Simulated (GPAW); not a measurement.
**Core-hole calculation of the Pd L₃ edge in CaP2Pd2 (I4/mmm)**

Aim: the near-edge shape at the Pd L₃ edge of CaP2Pd2 (I4/mmm), and what the core hole does to it.

Method: X-ray absorption from dipole matrix elements to empty bands, plane-wave PAW LDA, in GPAW 26.7.0.

Most raw output is cut from this account.

### 1. The structure

Symmetry: I4/mmm, No. 139, tetragonal system. The conventional cell has a = 4.155 Å, b = 4.155 Å, c = 9.671 Å, α = 90.00°, β = 90.00°, γ = 90.00°. Pd has 4 P at 2.47 Å and 4 Pd at 2.94 Å and 4 Ca at 3.19 Å nearest. Ca has 8 P at 3.13 Å and 8 Pd at 3.19 Å nearest. Nearest to P lie 1 P at 2.16 Å and 4 Pd at 2.47 Å and 4 Ca at 3.13 Å. Farther neighbours are not listed.

Coordinates:

```cif
data_structure
_symmetry_space_group_name_H-M 'P 1'
_symmetry_Int_Tables_number 1
_cell_length_a 5.6581
_cell_length_b 5.6581
_cell_length_c 5.6581
_cell_angle_alpha 136.913
_cell_angle_beta 136.913
_cell_angle_gamma 62.573
_cell_volume 83.50
loop_
_atom_site_label
_atom_site_type_symbol
_atom_site_fract_x
_atom_site_fract_y
_atom_site_fract_z
_atom_site_occupancy
Pd1 Pd 0.25000 0.75000 0.50000 1
Pd2 Pd 0.75000 0.25000 0.50000 1
Ca3 Ca 0.00000 0.00000 0.00000 1
P4 P 0.38810 0.38810 0.00000 1
P5 P 0.61190 0.61190 0.00000 1
```

### 2. The field without a hole

A plain self-consistent run shows whether there is a gap, which decides the set-up of the core-hole run.

scf.py

```python
import numpy as np
from ase import Atoms
from ase.parallel import parprint, paropen
from gpaw import GPAW, PW, FermiDirac, Mixer, MixerDif, setup_paths
from gpaw.test import gen
setup_paths.insert(0, '.')
gen('Pd', name='nch2p', xcname='LDA', corehole=(2, 1, 0), write_xml=True)
from gpaw.mpi import world
world.barrier()

atoms = Atoms('Pd2CaP2',
    cell=[[-2.07772567, 2.07772567, 4.83534148],
     [2.07772567, -2.07772567, 4.83534148],
     [2.07772567, 2.07772567, -4.83534148]],
    scaled_positions=[[0.25, 0.75, 0.5],
     [0.75, 0.25, 0.5],
     [0, 0, 0],
     [0.38810132, 0.38810132, 0],
     [0.61189868, 0.61189868, 0]],
    pbc=True)
atoms.calc = calc = GPAW(legacy_gpaw=True, mode=PW(430, force_complex_dtype=True), xc='LDA', setups={0: 'nch2p'},
    kpts={'size': (8, 8, 8), 'gamma': True}, occupations=FermiDirac(0.05),
    charge=0, mixer=Mixer(0.1, 5, 50), maxiter=150,
    convergence={'density': 0.0001, 'eigenstates': 1e-6}, txt='scf.txt')
energy = atoms.get_potential_energy() + calc.get_reference_energy()
ef = calc.get_fermi_level()
out = dict(energy=energy, fermi=ef, forces=atoms.get_forces().tolist())
parprint(f'all-electron energy {energy:.4f} eV, Fermi level {ef:.4f} eV')
ev = np.array([[calc.get_eigenvalues(k, s) for k in range(len(calc.get_ibz_k_points()))] for s in range(calc.get_number_of_spins())])
out['homo'], out['lumo'], out['counts'] = ev[ev < ef].max(), ev[ev > ef].min(), sorted(set((ev < ef).sum((0, 2)).tolist()))
out['filled'] = (ev[:, 0] < ef).sum(1).tolist()
import json
with paropen('out.json', 'w') as f:
    json.dump(out, f)
```

Started as:

```bash
> OMP_NUM_THREADS=1 mpirun -n 4 gpaw python scf.py
```

It took 31 s on 4 MPI ranks of Intel Xeon Platinum 8375C at 2.90GHz (Ice Lake), shared host; peak memory 0.24 GiB; 2 min of CPU time.

The mesh shows no gap, so the system is treated as a metal and the core electron is put at the Fermi level (neutral cell).

### 3. Spectrum without a core hole, Pd atom 1

Without a hole the spectrum is the empty density of states of the right symmetry on the absorber, weighted by matrix elements. It needs only the small cell and serves as the baseline. The data set with a hole of occupation 0 only carries the core orbital.

The absorber has 4 P at 2.47 Å, 4 Pd at 2.94 Å and 4 Ca at 3.19 Å (distorted cuboctahedral, site symmetry -4m2).

xas.py

```python
import numpy as np
from ase import Atoms
from ase.parallel import parprint, paropen
from gpaw import GPAW, PW, FermiDirac, Mixer, MixerDif, setup_paths
from gpaw.test import gen
setup_paths.insert(0, '.')
gen('Pd', name='nch2p', xcname='LDA', corehole=(2, 1, 0), write_xml=True)
from gpaw.mpi import world
world.barrier()

atoms = Atoms('Pd2CaP2',
    cell=[[-2.07772567, 2.07772567, 4.83534148],
     [2.07772567, -2.07772567, 4.83534148],
     [2.07772567, 2.07772567, -4.83534148]],
    scaled_positions=[[0.25, 0.75, 0.5],
     [0.75, 0.25, 0.5],
     [0, 0, 0],
     [0.38810132, 0.38810132, 0],
     [0.61189868, 0.61189868, 0]],
    pbc=True)
atoms.calc = calc = GPAW(legacy_gpaw=True, mode=PW(430, force_complex_dtype=True), xc='LDA', setups={0: 'nch2p'},
    kpts={'size': (11, 11, 11), 'gamma': True}, occupations=FermiDirac(0.1),
    charge=0, mixer=Mixer(0.1, 5, 50), maxiter=150,
    convergence={'density': 0.0001, 'eigenstates': 1e-6}, txt='scf.txt')
energy = atoms.get_potential_energy() + calc.get_reference_energy()
ef = calc.get_fermi_level()
out = dict(energy=energy, fermi=ef, forces=atoms.get_forces().tolist())
parprint(f'all-electron energy {energy:.4f} eV, Fermi level {ef:.4f} eV')
ev = np.array([[calc.get_eigenvalues(k, s) for k in range(len(calc.get_ibz_k_points()))] for s in range(calc.get_number_of_spins())])
out['homo'], out['lumo'], out['counts'] = ev[ev < ef].max(), ev[ev > ef].min(), sorted(set((ev < ef).sum((0, 2)).tolist()))
out['filled'] = (ev[:, 0] < ef).sum(1).tolist()

from ase.units import Ha
from gpaw.xas import dipole_matrix_elements
nb = int(calc.get_number_of_electrons() / 2) + 63
top, nb = nb, nb + 8 + nb // 12
nscf = calc.fixed_density(kpts={'size': (9, 9, 9), 'gamma': True}, nbands=nb,
    convergence={'bands': top, 'eigenstates': 5e-3}, maxiter=60, txt='nscf.txt')
cell = atoms.cell.array
ops = [cell.T @ U.T @ np.linalg.inv(cell.T) for U in nscf.wfs.kd.symmetry.op_scc]
E = np.arange(-25, 34, 0.1)
fwhm = np.interp(E, [4, 25], [2.25, 3.5])
Y, X, zero, highest = 0, 0, 1e9, 1e9
for spin in range(nscf.get_number_of_spins()):
    wfs = nscf.wfs
    mine = wfs.bd.get_slice()  # this rank's bands
    A = dipole_matrix_elements(wfs.setups[0])
    eps = np.zeros((wfs.kd.nibzkpts, nb))
    d = np.zeros((3, A.shape[1], wfs.kd.nibzkpts, nb), complex)
    for kpt in wfs.kpt_u:
        if kpt.s == spin and 0 in kpt.P_ani:
            eps[kpt.k, mine] = kpt.eps_n * Ha
            d[:, :, kpt.k, mine] = (kpt.weight * wfs.nspins / 2) ** 0.5 * np.inner(A, kpt.P_ani[0])
    world.sum(eps)
    world.sum(d)
    T = np.einsum('amkn,bmkn->abkn', d, d.conj()).real
    T = sum(np.einsum('ai,ijkn,bj->abkn', R, T, R) for R in ops) / len(ops)
    empty = eps > ef
    zero, highest = min(zero, eps[empty].min()), min(highest, eps[:, top - 1].min())
    lines = [(eps, T, empty)] if spin == 0 else lines + [(eps, T, empty)]
for eps, T, empty in lines:
    f = np.einsum('aakn->akn', T).reshape(3, -1)
    x = eps.ravel() - zero
    w = np.interp(x, E, fwhm) / 2.35482
    g = np.exp(-0.5 * ((E[:, None] - x) / w) ** 2) / (w * (2 * np.pi) ** 0.5)
    Y = Y + (f * empty.ravel()) @ g.T
    X = X + (f * ~empty.ravel()) @ g.T
out.update(E=E.round(2).tolist(), xas=Y.tolist(), xes=X.tolist(), zero=zero, valid=highest - zero, nk=len(eps), nb=nb)
for i in range(0, len(E), 10):
    parprint(f'{E[i]:7.2f}', *(f'{v:10.3e}' for v in Y[:, i]))
import json
with paropen('out.json', 'w') as f:
    json.dump(out, f)
```

Started as:

```bash
> OMP_NUM_THREADS=1 mpirun -n 4 gpaw python xas.py
```

Elapsed: 83 s, on 4 MPI ranks; peak memory 0.42 GiB; 5.5 min of CPU time.

The Pd L₃ spectrum, Pd atom 1, no core hole (energy from the lowest empty level; intensity scaled to a mean of 1 over the first 20 eV; polarised curves are means over the symmetry-equivalent atoms):

```csv
E (eV),isotropic,ε ⊥ c,ε ∥ c
-2.0,0.04,0.04,0.04
-1.5,0.13,0.13,0.13
-1.0,0.31,0.31,0.30
-0.5,0.59,0.59,0.59
0.0,0.92,0.91,0.94
0.5,1.19,1.15,1.27
1.0,1.37,1.29,1.53
1.5,1.45,1.34,1.68
2.0,1.49,1.37,1.73
2.5,1.54,1.45,1.73
3.0,1.62,1.58,1.71
3.5,1.70,1.70,1.69
4.0,1.71,1.74,1.63
4.5,1.61,1.65,1.52
5.0,1.44,1.48,1.37
5.5,1.27,1.29,1.22
6.0,1.14,1.15,1.12
6.5,1.07,1.07,1.08
7.0,1.03,1.01,1.06
7.5,0.97,0.95,1.02
8.0,0.89,0.86,0.95
8.5,0.79,0.76,0.85
9.0,0.71,0.69,0.75
9.5,0.66,0.66,0.67
10.0,0.66,0.68,0.62
10.5,0.69,0.72,0.61
11.0,0.72,0.77,0.63
11.5,0.75,0.79,0.66
12.0,0.76,0.79,0.70
12.5,0.75,0.77,0.73
13.0,0.74,0.74,0.75
13.5,0.73,0.72,0.76
14.0,0.73,0.71,0.76
14.5,0.73,0.71,0.77
15.0,0.75,0.73,0.79
15.5,0.78,0.76,0.83
16.0,0.82,0.80,0.86
16.5,0.84,0.82,0.88
17.0,0.84,0.83,0.88
17.5,0.83,0.82,0.87
18.0,0.82,0.81,0.85
18.5,0.81,0.80,0.84
19.0,0.81,0.80,0.84
19.5,0.82,0.81,0.84
20.0,0.83,0.83,0.84
20.5,0.84,0.84,0.84
21.0,0.85,0.86,0.84
21.5,0.86,0.87,0.84
22.0,0.86,0.87,0.84
22.5,0.86,0.87,0.84
23.0,0.86,0.87,0.84
23.5,0.86,0.87,0.84
24.0,0.85,0.86,0.83
24.5,0.83,0.84,0.81
25.0,0.81,0.82,0.79
25.5,0.78,0.79,0.77
26.0,0.76,0.77,0.75
26.5,0.74,0.74,0.74
27.0,0.73,0.72,0.73
27.5,0.72,0.71,0.73
28.0,0.72,0.71,0.73
28.5,0.72,0.72,0.73
29.0,0.73,0.73,0.74
29.5,0.74,0.74,0.74
30.0,0.75,0.75,0.75
30.5,0.76,0.77,0.76
31.0,0.78,0.78,0.77
31.5,0.79,0.80,0.77
32.0,0.80,0.81,0.79
```

Main maxima below 30 eV (height): 3.8 eV (1.71) and 22.8 eV (0.86). At an L edge the dipole rule selects empty d (and weakly s) states on the absorber, and the strong line at the onset measures the empty part of its d band.

The same matrix elements for filled bands give the Pd L₃ emission of Pd atom 1 (ground-state approximation; energy from the lowest empty level, largest value 1):

```csv
E (eV),emission
-24.00,0.00
-23.25,0.00
-22.50,0.00
-21.75,0.00
-21.00,0.00
-20.25,0.00
-19.50,0.00
-18.75,0.00
-18.00,0.00
-17.25,0.00
-16.50,0.00
-15.75,0.00
-15.00,0.00
-14.25,0.00
-13.50,0.00
-12.75,0.00
-12.00,0.00
-11.25,0.01
-10.50,0.01
-9.75,0.01
-9.00,0.01
-8.25,0.01
-7.50,0.05
-6.75,0.13
-6.00,0.27
-5.25,0.49
-4.50,0.76
-3.75,0.97
-3.00,0.96
-2.25,0.76
-1.50,0.54
-0.75,0.37
0.00,0.21
0.75,0.08
1.50,0.02
2.25,0.00
3.00,0.00
```

Emission maxima: -3.4 eV (1.00).

### 4. Reference energy of the supercell

The photon energy needs a difference of total energies, so the cell and mesh of the coming hole run are first run without a hole.

scf.py, as its differences from that of step 2:

```diff
@@ -10,14 +10,19 @@
 
-atoms = Atoms('Pd2CaP2',
+atoms = Atoms('Pd4Ca2P4',
     cell=[[-2.07772567, 2.07772567, 4.83534148],
      [2.07772567, -2.07772567, 4.83534148],
-     [2.07772567, 2.07772567, -4.83534148]],
-    scaled_positions=[[0.25, 0.75, 0.5],
-     [0.75, 0.25, 0.5],
+     [4.15545134, 4.15545134, 0]],
+    scaled_positions=[[0, 0.5, 0.25],
+     [0.5, 0, 0.75],
+     [0.5, 0, 0.25],
+     [0, 0.5, 0.75],
      [0, 0, 0],
+     [0.5, 0.5, 0.5],
      [0.38810132, 0.38810132, 0],
-     [0.61189868, 0.61189868, 0]],
+     [0.88810132, 0.88810132, 0.5],
+     [0.61189868, 0.61189868, 0],
+     [0.11189868, 0.11189868, 0.5]],
     pbc=True)
 atoms.calc = calc = GPAW(legacy_gpaw=True, mode=PW(430, force_complex_dtype=True), xc='LDA', setups={0: 'nch2p'},
-    kpts={'size': (8, 8, 8), 'gamma': True}, occupations=FermiDirac(0.05),
+    kpts={'size': (5, 5, 4), 'gamma': True}, occupations=FermiDirac(0.1),
     charge=0, mixer=Mixer(0.1, 5, 50), maxiter=150,
```

Started as:

```bash
> OMP_NUM_THREADS=1 mpirun -n 4 gpaw python scf.py
```

The job ended after 46 s (4 MPI ranks; peak memory 0.29 GiB; 3 min of CPU time).

Reference energy: -622474.271 eV with the cores included.

### 5. Spectrum with XCH, Pd atom 1

The holes are 5.7 Å apart. In GPAW the data set carries the hole's charge, so charge=0 means a charged cell and charge=-1 a neutral one. The excited electron is kept in the cell, where it fills the lowest empty states and screens the hole. After the field has converged, empty bands are computed with the density fixed and the dipole matrix elements are summed.

xas.py, as its differences from that of step 3:

```diff
@@ -6,3 +6,3 @@
 setup_paths.insert(0, '.')
-gen('Pd', name='nch2p', xcname='LDA', corehole=(2, 1, 0), write_xml=True)
+gen('Pd', name='fch2p', xcname='LDA', corehole=(2, 1, 1), write_xml=True)
 from gpaw.mpi import world
@@ -10,15 +10,20 @@
 
-atoms = Atoms('Pd2CaP2',
+atoms = Atoms('Pd4Ca2P4',
     cell=[[-2.07772567, 2.07772567, 4.83534148],
      [2.07772567, -2.07772567, 4.83534148],
-     [2.07772567, 2.07772567, -4.83534148]],
-    scaled_positions=[[0.25, 0.75, 0.5],
-     [0.75, 0.25, 0.5],
+     [4.15545134, 4.15545134, 0]],
+    scaled_positions=[[0, 0.5, 0.25],
+     [0.5, 0, 0.75],
+     [0.5, 0, 0.25],
+     [0, 0.5, 0.75],
      [0, 0, 0],
+     [0.5, 0.5, 0.5],
      [0.38810132, 0.38810132, 0],
-     [0.61189868, 0.61189868, 0]],
+     [0.88810132, 0.88810132, 0.5],
+     [0.61189868, 0.61189868, 0],
+     [0.11189868, 0.11189868, 0.5]],
     pbc=True)
-atoms.calc = calc = GPAW(legacy_gpaw=True, mode=PW(430, force_complex_dtype=True), xc='LDA', setups={0: 'nch2p'},
-    kpts={'size': (11, 11, 11), 'gamma': True}, occupations=FermiDirac(0.1),
-    charge=0, mixer=Mixer(0.1, 5, 50), maxiter=150,
+atoms.calc = calc = GPAW(legacy_gpaw=True, mode=PW(430, force_complex_dtype=True), xc='LDA', setups={0: 'fch2p'},
+    kpts={'size': (5, 5, 4), 'gamma': True}, occupations=FermiDirac(0.1),
+    charge=-1, mixer=Mixer(0.1, 5, 50), maxiter=150,
     convergence={'density': 0.0001, 'eigenstates': 1e-6}, txt='scf.txt')
@@ -34,5 +39,5 @@
 from gpaw.xas import dipole_matrix_elements
-nb = int(calc.get_number_of_electrons() / 2) + 63
+nb = int(calc.get_number_of_electrons() / 2) + 122
 top, nb = nb, nb + 8 + nb // 12
-nscf = calc.fixed_density(kpts={'size': (9, 9, 9), 'gamma': True}, nbands=nb,
+nscf = calc.fixed_density(kpts={'size': (5, 5, 5), 'gamma': True}, nbands=nb,
     convergence={'bands': top, 'eigenstates': 5e-3}, maxiter=60, txt='nscf.txt')
@@ -40,3 +45,3 @@
 ops = [cell.T @ U.T @ np.linalg.inv(cell.T) for U in nscf.wfs.kd.symmetry.op_scc]
-E = np.arange(-25, 34, 0.1)
+E = np.arange(-6, 34, 0.1)
 fwhm = np.interp(E, [4, 25], [2.25, 3.5])
```

Started as:

```bash
> OMP_NUM_THREADS=1 mpirun -n 4 gpaw python xas.py
```

It took 2 min on 4 MPI ranks; peak memory 0.5 GiB; 8.2 min of CPU time.

The Pd L₃ spectrum, Pd atom 1, excited-electron core hole (neutral cell) (energy from the lowest empty level; intensity scaled to a mean of 1 over the first 20 eV; polarised curves are means over the symmetry-equivalent atoms):

```
E (eV)  isotropic  ε ⊥ c  ε ∥ c
 -2.00       0.02   0.02   0.02
 -1.25       0.11   0.10   0.12
 -0.50       0.33   0.31   0.38
  0.25       0.66   0.60   0.77
  1.00       0.97   0.88   1.14
  1.75       1.19   1.10   1.37
  2.50       1.38   1.34   1.46
  3.25       1.53   1.54   1.49
  4.00       1.52   1.56   1.43
  4.75       1.32   1.35   1.27
  5.50       1.12   1.13   1.11
  6.25       1.03   1.02   1.05
  7.00       0.99   0.96   1.03
  7.75       0.90   0.87   0.96
  8.50       0.77   0.75   0.83
  9.25       0.70   0.70   0.71
 10.00       0.73   0.76   0.67
 10.75       0.81   0.86   0.70
 11.50       0.86   0.90   0.77
 12.25       0.87   0.88   0.85
 13.00       0.86   0.85   0.89
 13.75       0.85   0.83   0.90
 14.50       0.88   0.85   0.93
 15.25       0.94   0.91   0.99
 16.00       1.01   0.98   1.06
 16.75       1.02   1.00   1.07
 17.50       1.00   0.98   1.04
 18.25       0.98   0.96   1.01
 19.00       0.99   0.98   1.00
 19.75       1.01   1.01   1.01
 20.50       1.04   1.05   1.02
 21.25       1.06   1.08   1.02
 22.00       1.07   1.08   1.03
 22.75       1.06   1.07   1.04
 23.50       1.04   1.05   1.02
 24.25       1.00   1.01   0.99
 25.00       0.95   0.95   0.94
 25.75       0.90   0.90   0.90
 26.50       0.86   0.86   0.87
 27.25       0.84   0.84   0.85
 28.00       0.85   0.84   0.86
 28.75       0.88   0.88   0.89
 29.50       0.93   0.93   0.93
 30.25       0.97   0.98   0.96
 31.00       1.01   1.02   0.99
 31.75       1.04   1.05   1.02
```

Main maxima below 30 eV (height): 3.6 eV (1.55), 16.6 eV (1.02) and 22.2 eV (1.07). 

### 6. Reference energy of the cell

The cell and mesh change for the next run, so it gets a reference energy of its own.

scf.py, as its differences from that of step 4:

```diff
@@ -10,19 +10,14 @@
 
-atoms = Atoms('Pd4Ca2P4',
-    cell=[[-2.07772567, 2.07772567, 4.83534148],
-     [2.07772567, -2.07772567, 4.83534148],
-     [4.15545134, 4.15545134, 0]],
-    scaled_positions=[[0, 0.5, 0.25],
-     [0.5, 0, 0.75],
-     [0.5, 0, 0.25],
-     [0, 0.5, 0.75],
+atoms = Atoms('Pd2CaP2',
+    cell=[[0, -4.15545134, 0],
+     [-4.15545134, 0, 0],
+     [2.07772567, -2.07772567, -4.83534148]],
+    scaled_positions=[[0.25, 0.25, 0.5],
+     [0.75, 0.75, 0.5],
      [0, 0, 0],
-     [0.5, 0.5, 0.5],
-     [0.38810132, 0.38810132, 0],
-     [0.88810132, 0.88810132, 0.5],
-     [0.61189868, 0.61189868, 0],
-     [0.11189868, 0.11189868, 0.5]],
+     [0.38810132, 0.61189868, 0.22379736],
+     [0.61189868, 0.38810132, 0.77620264]],
     pbc=True)
 atoms.calc = calc = GPAW(legacy_gpaw=True, mode=PW(430, force_complex_dtype=True), xc='LDA', setups={0: 'nch2p'},
-    kpts={'size': (5, 5, 4), 'gamma': True}, occupations=FermiDirac(0.1),
+    kpts={'size': (7, 7, 7), 'gamma': True}, occupations=FermiDirac(0.1),
     charge=0, mixer=Mixer(0.1, 5, 50), maxiter=150,
```

Started as:

```bash
> OMP_NUM_THREADS=1 mpirun -n 4 gpaw python scf.py
```

It took 20 s on 4 MPI ranks; peak memory 0.23 GiB; 80 s of CPU time.

### 7. Spectrum with XCH, Pd atom 1

A smaller cell brings the holes closer; here they are 4.2 Å apart.

Changed against the first core-hole run: supercell atoms from 10 to 5; the field's mesh follows (5×5×4 to 7×7×7).

xas.py, as its differences from that of step 5:

```diff
@@ -10,19 +10,14 @@
 
-atoms = Atoms('Pd4Ca2P4',
-    cell=[[-2.07772567, 2.07772567, 4.83534148],
-     [2.07772567, -2.07772567, 4.83534148],
-     [4.15545134, 4.15545134, 0]],
-    scaled_positions=[[0, 0.5, 0.25],
-     [0.5, 0, 0.75],
-     [0.5, 0, 0.25],
-     [0, 0.5, 0.75],
+atoms = Atoms('Pd2CaP2',
+    cell=[[0, -4.15545134, 0],
+     [-4.15545134, 0, 0],
+     [2.07772567, -2.07772567, -4.83534148]],
+    scaled_positions=[[0.25, 0.25, 0.5],
+     [0.75, 0.75, 0.5],
      [0, 0, 0],
-     [0.5, 0.5, 0.5],
-     [0.38810132, 0.38810132, 0],
-     [0.88810132, 0.88810132, 0.5],
-     [0.61189868, 0.61189868, 0],
-     [0.11189868, 0.11189868, 0.5]],
+     [0.38810132, 0.61189868, 0.22379736],
+     [0.61189868, 0.38810132, 0.77620264]],
     pbc=True)
 atoms.calc = calc = GPAW(legacy_gpaw=True, mode=PW(430, force_complex_dtype=True), xc='LDA', setups={0: 'fch2p'},
-    kpts={'size': (5, 5, 4), 'gamma': True}, occupations=FermiDirac(0.1),
+    kpts={'size': (7, 7, 7), 'gamma': True}, occupations=FermiDirac(0.1),
     charge=-1, mixer=Mixer(0.1, 5, 50), maxiter=150,
@@ -39,5 +34,5 @@
 from gpaw.xas import dipole_matrix_elements
-nb = int(calc.get_number_of_electrons() / 2) + 122
+nb = int(calc.get_number_of_electrons() / 2) + 63
 top, nb = nb, nb + 8 + nb // 12
-nscf = calc.fixed_density(kpts={'size': (5, 5, 5), 'gamma': True}, nbands=nb,
+nscf = calc.fixed_density(kpts={'size': (7, 7, 7), 'gamma': True}, nbands=nb,
     convergence={'bands': top, 'eigenstates': 5e-3}, maxiter=60, txt='nscf.txt')
```

Started as:

```bash
> OMP_NUM_THREADS=1 mpirun -n 4 gpaw python xas.py
```

Elapsed: 43 s, on 4 MPI ranks; peak memory 0.31 GiB.

These settings depart from the first run's and aren't meant as converged.

The scaled spectrum changes by 2 % r.m.s. The highest intensity below 24 eV goes from 3.6 eV (1.55) to 3.4 eV (1.53).

| E (eV) | first run | this run |
| --- | --- | --- |
| -2.0 | 0.02 | 0.02 |
| -0.5 | 0.33 | 0.31 |
| 1.0 | 0.97 | 1.01 |
| 2.5 | 1.38 | 1.40 |
| 4.0 | 1.52 | 1.48 |
| 5.5 | 1.12 | 1.10 |
| 7.0 | 0.99 | 0.98 |
| 8.5 | 0.77 | 0.76 |
| 10.0 | 0.73 | 0.75 |
| 11.5 | 0.86 | 0.86 |
| 13.0 | 0.86 | 0.84 |
| 14.5 | 0.88 | 0.89 |
| 16.0 | 1.01 | 1.01 |
| 17.5 | 1.00 | 0.99 |
| 19.0 | 0.99 | 0.99 |
| 20.5 | 1.04 | 1.04 |
| 22.0 | 1.07 | 1.06 |
| 23.5 | 1.04 | 1.03 |
| 25.0 | 0.95 | 0.94 |
| 26.5 | 0.86 | 0.85 |
| 28.0 | 0.85 | 0.86 |
| 29.5 | 0.93 | 0.93 |
| 31.0 | 1.01 | 1.01 |

### 8. Reference energy of the supercell

scf.py, as its differences from that of step 6:

```diff
@@ -10,14 +10,19 @@
 
-atoms = Atoms('Pd2CaP2',
-    cell=[[0, -4.15545134, 0],
-     [-4.15545134, 0, 0],
-     [2.07772567, -2.07772567, -4.83534148]],
-    scaled_positions=[[0.25, 0.25, 0.5],
-     [0.75, 0.75, 0.5],
+atoms = Atoms('Pd4Ca2P4',
+    cell=[[-2.07772567, 2.07772567, 4.83534148],
+     [2.07772567, -2.07772567, 4.83534148],
+     [4.15545134, 4.15545134, 0]],
+    scaled_positions=[[0, 0.5, 0.25],
+     [0.5, 0, 0.75],
+     [0.5, 0, 0.25],
+     [0, 0.5, 0.75],
      [0, 0, 0],
-     [0.38810132, 0.61189868, 0.22379736],
-     [0.61189868, 0.38810132, 0.77620264]],
+     [0.5, 0.5, 0.5],
+     [0.38810132, 0.38810132, 0],
+     [0.88810132, 0.88810132, 0.5],
+     [0.61189868, 0.61189868, 0],
+     [0.11189868, 0.11189868, 0.5]],
     pbc=True)
 atoms.calc = calc = GPAW(legacy_gpaw=True, mode=PW(430, force_complex_dtype=True), xc='LDA', setups={0: 'nch2p'},
-    kpts={'size': (7, 7, 7), 'gamma': True}, occupations=FermiDirac(0.1),
+    kpts={'size': (3, 3, 3), 'gamma': True}, occupations=FermiDirac(0.1),
     charge=0, mixer=Mixer(0.1, 5, 50), maxiter=150,
```

Started as:

```bash
> OMP_NUM_THREADS=1 mpirun -n 4 gpaw python scf.py
```

Run time: 18 s. Hardware: 4 MPI ranks; peak memory 0.23 GiB; 72 s of CPU time.

Reference energy: -622474.229 eV with the cores included.

[end of part 1 of 2]

[Logs are printed without paths, hosts, clocks, repeated set-up lines and the standing remarks that a program may print on its own settings, such as how far it seeks lower states.]

[Hosts, paths, dates, database ids (printed as entryN), source tags and the programs' standing remarks are cut or masked in the printed files.]

[Lists of maxima count a maximum above −3 eV only where it reaches 4 % of the highest in the window and stands out from its surroundings by 2 % of it (1.5 % where it reaches 55 %); shoulders and weaker maxima are passed over, and of the rest the first, up to two pre-edge ones and the few strongest are named.]
